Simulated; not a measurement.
## Charge state 0 of Na_Mg in Na2MgCl4 (Pbam)

How does the lattice of Na2MgCl4 (Pbam) respond to Na_Mg at charge 0, and which states lie at the filling edge? The model is a cell of 42 host atoms with 1 Mg taken out and 1 Na put in.

Calculated with an electronic-structure code; plane-wave PAW DFT, PBEsol; relaxation and single points of a defect supercell.

This is a report of a sequence of runs, with most program output left out.

## (1) Starting point

The cell holds 42 atoms: 13 Na, 5 Mg and 24 Cl. Its edges and angles: a = 6.880 Å, b = 11.789 Å, c = 11.377 Å, α = 90.0°, β = 90.0°, γ = 90.0°. It derives from Na2MgCl4 (space group Pbam). Nearest the centre at fractional (0.500, 0.500, 0.667): Na33 at 0.00 Å, Cl37 at 2.46 Å, Cl38 at 2.46 Å, Cl28 at 2.55 Å, Cl27 at 2.55 Å, Cl42 at 2.55 Å, Cl41 at 2.55 Å, Mg19 at 3.79 Å.

Known beforehand: the electronic dielectric constant, (2.70, 2.76, 2.77), and the static one, (6.43, 8.70, 6.62), computed on the host (DFPT, PBEsol).

The cell's shortest repeat is 6.9 Å.

Spin is on, and the cell's moment is fixed at 1 μB.

## (2) Relaxation, PBEsol

The atoms start from small random displacements, which break the site symmetry. Forces are taken at one point at (¼, ¼, ¼). The electron count is odd, so at least one spin is unpaired; this run locks the moment at 1 μB.

File q0_M1.relax/input.yaml:

```yaml
crystal:
  lattice:
    - [6.87985061, 0.0, 0.0]
    - [0.0, 11.78917421, 0.0]
    - [0.0, 0.0, 11.37719258]
  atoms:
    - { symbol: Na, position: [0.08588898, 0.6808967, 0.16666667] }
    - { symbol: Na, position: [0.91411102, 0.3191033, 0.16666667] }
    - { symbol: Na, position: [0.41411102, 0.1808967, 0.16666667] }
    - { symbol: Na, position: [0.58588898, 0.8191033, 0.16666667] }
    - { symbol: Mg, position: [0.5, 0.5, 0.0] }
    - { symbol: Mg, position: [0.0, 0.0, 0.0] }
    - { symbol: Cl, position: [0.12053902, 0.19631038, 0.0] }
    - { symbol: Cl, position: [0.87946098, 0.80368962, 0.0] }
    - { symbol: Cl, position: [0.62053902, 0.30368962, 0.0] }
    - { symbol: Cl, position: [0.37946098, 0.69631038, 0.0] }
    - { symbol: Cl, position: [0.23629736, 0.95598211, 0.16666667] }
    - { symbol: Cl, position: [0.76370264, 0.04401789, 0.16666667] }
    - { symbol: Cl, position: [0.73629736, 0.54401789, 0.16666667] }
    - { symbol: Cl, position: [0.26370264, 0.45598211, 0.16666667] }
    - { symbol: Na, position: [0.08588898, 0.6808967, 0.5] }
    - { symbol: Na, position: [0.91411102, 0.3191033, 0.5] }
    - { symbol: Na, position: [0.41411102, 0.1808967, 0.5] }
    - { symbol: Na, position: [0.58588898, 0.8191033, 0.5] }
    - { symbol: Mg, position: [0.5, 0.5, 0.33333333] }
    - { symbol: Mg, position: [0.0, 0.0, 0.33333333] }
    - { symbol: Cl, position: [0.12053902, 0.19631038, 0.33333333] }
    - { symbol: Cl, position: [0.87946098, 0.80368962, 0.33333333] }
    - { symbol: Cl, position: [0.62053902, 0.30368962, 0.33333333] }
    - { symbol: Cl, position: [0.37946098, 0.69631038, 0.33333333] }
    - { symbol: Cl, position: [0.23629736, 0.95598211, 0.5] }
    - { symbol: Cl, position: [0.76370264, 0.04401789, 0.5] }
    - { symbol: Cl, position: [0.73629736, 0.54401789, 0.5] }
    - { symbol: Cl, position: [0.26370264, 0.45598211, 0.5] }
    - { symbol: Na, position: [0.08588898, 0.6808967, 0.83333333] }
    - { symbol: Na, position: [0.91411102, 0.3191033, 0.83333333] }
    - { symbol: Na, position: [0.41411102, 0.1808967, 0.83333333] }
    - { symbol: Na, position: [0.58588898, 0.8191033, 0.83333333] }
    - { symbol: Na, position: [0.5, 0.5, 0.66666667] }
    - { symbol: Mg, position: [0.0, 0.0, 0.66666667] }
    - { symbol: Cl, position: [0.12053902, 0.19631038, 0.66666667] }
    - { symbol: Cl, position: [0.87946098, 0.80368962, 0.66666667] }
    - { symbol: Cl, position: [0.62053902, 0.30368962, 0.66666667] }
    - { symbol: Cl, position: [0.37946098, 0.69631038, 0.66666667] }
    - { symbol: Cl, position: [0.23629736, 0.95598211, 0.83333333] }
    - { symbol: Cl, position: [0.76370264, 0.04401789, 0.83333333] }
    - { symbol: Cl, position: [0.73629736, 0.54401789, 0.83333333] }
    - { symbol: Cl, position: [0.26370264, 0.45598211, 0.83333333] }
  host:
    repeats: [1, 1, 3]
    atoms:
      - { symbol: Na, position: [0.08588898, 0.6808967, 0.5] }
      - { symbol: Na, position: [0.91411102, 0.3191033, 0.5] }
      # ... 12 more atoms of the perfect host
basis:
  ecutwfc: 420
  xc_grid: 2
hamiltonian:
  xc: pbesol
kpoints:
  mp_grid: { grid: [1, 1, 1], shift: [0.25, 0.25, 0.25] }
magnetization:
  spin_polarized: true
  initial_magnetization: 1
  spin_locking: { lock_magnetization: hard }
scf:
  occupations: { method: fixed }
  max_iter: 60
output:
  forces: true
  charged_corrections:
    epsilon: [2.7, 2.76, 2.77]
    static_epsilon: [6.43, 8.7, 6.62]
    defect_position: [0.5, 0.5, 0.666667]
relax:
  f_tol: 0.02
  max_steps: 80
  random_displacement: { seed: 8355 }
checkpoint:
  write: "../q0_M1.relax.run"
  compress: false
  write_wavefunctions: true
  write_every: 100000
```

Started as:

```sh
$ dft run input.yaml --threads 2 --pin off --max-ram 3768MiB --backend cpu --events-out ev --progress --plain --runs-dir out
```

Run time: 2.8 min. Hardware: 2 threads of Arm Neoverse V2, shared host; peak memory 2.1 GiB; 5.4 min of CPU time.

Relaxation path:

```
step  energy less that of the first step (eV)  largest force component (eV/Å)
   1                                   0.0000                          1.1262
   2                                  -0.6619                          0.4347
   3                                  -0.8284                          0.0412
   4                                  -0.8311                          0.0265
   5                                  -0.8323                          0.0081
```

The atoms that moved most (Å, from the sites as typed, ahead of the random displacement, the mean shift of all atoms taken out):

```
atom      dx      dy      dz  length
Cl37   0.118  -0.203  -0.007   0.235
Cl38  -0.115   0.203   0.008   0.233
Cl27   0.068   0.043  -0.184   0.201
Cl42  -0.063  -0.048   0.185   0.201
Cl41   0.070   0.043   0.181   0.199
Cl28  -0.065  -0.047  -0.179   0.196
Na30   0.005   0.047   0.025   0.054
Na15  -0.004  -0.047  -0.024   0.053
```

The largest force component ends at 0.0081 eV/Å, within the tolerance of 0.02 eV/Å. The energy fell by 0.83 eV, counted from the randomly displaced start.

Neighbours of Na33 at the end:

```
atom  distance (Å)
Cl38         2.688
Cl37         2.690
Cl28         2.737
Cl41         2.738
Cl42         2.739
Cl27         2.741
 Mg5         3.808
Mg19         3.809
```

## (3) Single point on the relaxed structure

This run also reports how far each state near the gap is spread, and the spin density at the nuclei.

File q0_M1.point/input.yaml:

```yaml
crystal:
  checkpoint: "../q0_M1.relax.run"
  host: checkpoint
basis:
  ecutwfc: 420
  xc_grid: 2
hamiltonian:
  xc: pbesol
kpoints:
  mp_grid: { grid: [1, 1, 1], shift: [0.25, 0.25, 0.25] }
magnetization:
  spin_polarized: true
  initial_magnetization: 1
  spin_locking: { lock_magnetization: hard }
scf:
  occupations: { method: fixed }
  max_iter: 60
output:
  forces: true
  eigenvalues: true
  charged_corrections:
    epsilon: [2.7, 2.76, 2.77]
    static_epsilon: [6.43, 8.7, 6.62]
    defect_position: [0.5, 0.5, 0.666667]
  eigenstates: { localisation: true }
  populations: true
  efg: {}
  band_densities: [{ bands: [v1, v1] }, { bands: [c1, c1] }]
  write_density: true
  write_potential: true
  volumetric_format: npy
checkpoint:
  read: "../q0_M1.relax.run"
  write: "../q0_M1.point.run"
  compress: false
  write_wavefunctions: false
  write_every: 100000
```

It took 33 s on 2 threads; peak memory 1.9 GiB; 64 s of CPU time.

States next to the filling edge at the first k-point, on the run's own zero (eigenstates.tsv). The participation number counts the atoms that a state is spread over, of 42; bands count from 0.

```
spin  band  energy (eV)  occupation  participation  largest share on  share
down   161        1.573        1.00           19.8              Cl27   0.10
down   162        1.601        1.00           11.6              Cl38   0.18
down   163        1.619        1.00           20.7              Cl12   0.08
down   164        1.657        1.00           17.6              Cl41   0.14
down   165        1.659        1.00           12.9              Cl42   0.14
down   166        1.699        1.00           19.2              Cl28   0.09
down   167        1.829        0.00           16.7              Cl37   0.12
down   168        7.560        0.00           38.7              Mg34   0.04
down   169        8.306        0.00           37.2              Cl27   0.04
down   170        8.391        0.00           35.0              Mg34   0.06
down   171        8.560        0.00           20.9              Mg20   0.10
  up   162        1.538        1.00           22.3              Cl27   0.08
  up   163        1.573        1.00           18.7              Cl12   0.11
  up   164        1.595        1.00           20.9              Cl41   0.09
  up   165        1.620        1.00           13.3              Cl28   0.15
  up   166        1.647        1.00           21.6              Cl27   0.08
  up   167        1.726        1.00           22.4              Cl38   0.08
  up   168        7.552        0.00           38.7              Mg34   0.05
  up   169        8.292        0.00           37.3              Cl27   0.04
  up   170        8.383        0.00           35.2              Mg34   0.06
  up   171        8.554        0.00           20.9              Mg20   0.10
  up   172        8.740        0.00           33.4              Mg19   0.05
```

Under PBEsol at one point at (¼, ¼, ¼), the highest filled state is spin up, spread over 22 of 42 atoms, and the lowest empty one, 0.10 eV above it, is spin down, spread over 17 of 42 atoms.

Valence electrons by atom (Löwdin), nearest atoms first, with the excess over far atoms of the same element, which can also hold differences between inequivalent host sites (the log counts sites from 0):

```
atom  distance from the centre (Å)  electrons  excess
Na33                          0.01      8.328   0.018
Cl38                          2.69      7.575  -0.069
Cl37                          2.69      7.573  -0.071
Cl28                          2.73      7.623  -0.021
Cl27                          2.73      7.615  -0.028
Cl41                          2.74      7.624  -0.020
Cl42                          2.75      7.615  -0.029
Mg19                          3.80      8.502  -0.001
```

The largest moments in the atoms' spheres: Cl37 0.11, Cl38 0.11, Cl42 0.06, Cl27 0.06, Cl28 0.05, Cl41 0.05 μB.

Isotropic hyperfine couplings from the contact spin densities (Fermi contact term with core polarisation, no dipolar part), the largest:

```
atom  isotope  distance from the centre (Å)  contact spin density (e/Å³)  A (MHz)
Cl37     35Cl                          2.69                       0.0506      3.3
Cl38     35Cl                          2.69                       0.0497      3.2
Na33     23Na                          0.01                      -0.0163     -2.9
Cl42     35Cl                          2.75                       0.0241      1.6
Cl27     35Cl                          2.73                       0.0239      1.6
Na30     23Na                          4.03                     -0.00818     -1.4
Na16     23Na                          4.03                     -0.00816     -1.4
Na15     23Na                          4.02                     -0.00812     -1.4
Na29     23Na                          4.04                     -0.00809     -1.4
Cl28     35Cl                          2.73                       0.0193      1.3
```

Spin density in the ab plane at fractional z = 0.667, through the centre, with atoms of Na and Mg and Cl within 0.45 Å of it.

Ten even steps from '_' (0.000 e/Å³) to '@' (0.076 e/Å³), each cell a mean:
```
______________________________________
______________________________________
______________________________________
______________________________::::____
__________..::::______________..____..
________..**@@**..________________::::
________..====::::..__________________
____________--@@%%--__________________
____________::++==..__________________
______________________________________
______________________________________
______________________________________
______________________________________
______________________________________
____________________......____________
__________________..==%%**..__________
__________________..==##--....________
__....________________::**%%==..______
..::..________________::****::________
______::..______________....__________
____......____________________________
______________________________________
______________________________________
______________________________________
```
Columns run along a (6.9 Å), rows up along b (11.8 Å). Atoms in or near the plane, at fractional coordinates: Na at (0.50, 0.50), Mg at (0.00, 0.00), Cl at (0.12, 0.20), Cl at (0.88, 0.80), Cl at (0.64, 0.29), Cl at (0.36, 0.71).

Electrostatic potential energy in the ab plane at fractional z = 0.667, through the centre, with atoms of Na and Mg and Cl within 0.45 Å of it. With pseudopotentials it is smooth inside the atoms' cores, unlike the true potential.

Ten even steps from '0' (-50 eV) to '9' (9 eV), each cell a mean:
```
0378999999999999851
6789999999999999987
9999999999999998888
8999999999999985225
8999998899999972002
8999963358999985225
9999830027999999889
9999851137999999999
9999987789999999999
9999999999999999999
9999999975689999999
9999999820058999999
9999999841269999999
9999999988889999999
9999999999999999999
9999999999854689999
9999999998500169999
8756899999510169999
6101599999865799999
5101599999999999999
8545899999999999999
8889999999999999998
4689999999999999875
0168999999999999840
```
Columns run along a (6.9 Å; values clipped at the 3rd and 97th percentile), rows up along b (11.8 Å). Atoms in or near the plane, at fractional coordinates: Na at (0.50, 0.50), Mg at (0.00, 0.00), Cl at (0.12, 0.20), Cl at (0.88, 0.80), Cl at (0.64, 0.29), Cl at (0.36, 0.71).

Valence density in the ab plane at fractional z = 0.667, through the centre, with atoms of Na and Mg and Cl within 0.45 Å of it. It is the smooth field of the valence electrons, not physical close to the nuclei.

Values in e/Å³, 13 rows by 16 columns, each cell a mean:
```
 6  1  0  0  0  0  0  0  0  0  0  0  0  0  0  4
 0  0  0  0  0  0  0  0  0  0  0  0  0  1  1  1
 1  0  0  0  0  1  1  0  0  0  0  0  1  1  1  2
 0  0  0  0  1  1  1  1  0  0  0  0  0  1  1  1
 0  0  0  0  1  1  1  1  0  0  0  0  0  0  0  0
 0  0  0  0  0  0  0  1  2  0  0  0  0  0  0  0
 0  0  0  0  0  0  1  8 12  3  0  0  0  0  0  0
 0  0  0  0  0  0  0  0  0  0  0  0  0  0  0  0
 0  0  0  0  0  0  0  0  1  1  1  1  0  0  0  0
 1  1  1  1  0  0  0  0  1  1  1  1  1  0  0  0
 1  1  1  1  1  0  0  0  0  0  0  0  0  0  0  0
 0  1  1  0  0  0  0  0  0  0  0  0  0  0  0  0
12  2  0  0  0  0  0  0  0  0  0  0  0  0  0  7
```
Columns run along a (6.9 Å), rows up along b (11.8 Å). Atoms in or near the plane, at fractional coordinates: Na at (0.50, 0.50), Mg at (0.00, 0.00), Cl at (0.12, 0.20), Cl at (0.88, 0.80), Cl at (0.64, 0.29), Cl at (0.36, 0.71).

[end of part 1 of 2]

[Logs are printed without paths, hosts, clocks, repeated set-up lines and the standing remarks that a program may print on its own settings, such as how far it seeks lower states.]

[Hosts, paths, dates, database ids (printed as entryN), source tags and the programs' standing remarks are cut or masked in the printed files.]

[A defect's name tells the site on which it was built; relaxed atoms can leave that site.]

[For some hosts the program warned that the k-mesh of the response run may be too coarse for force constants and the static dielectric constant; such warnings are not shown here.]
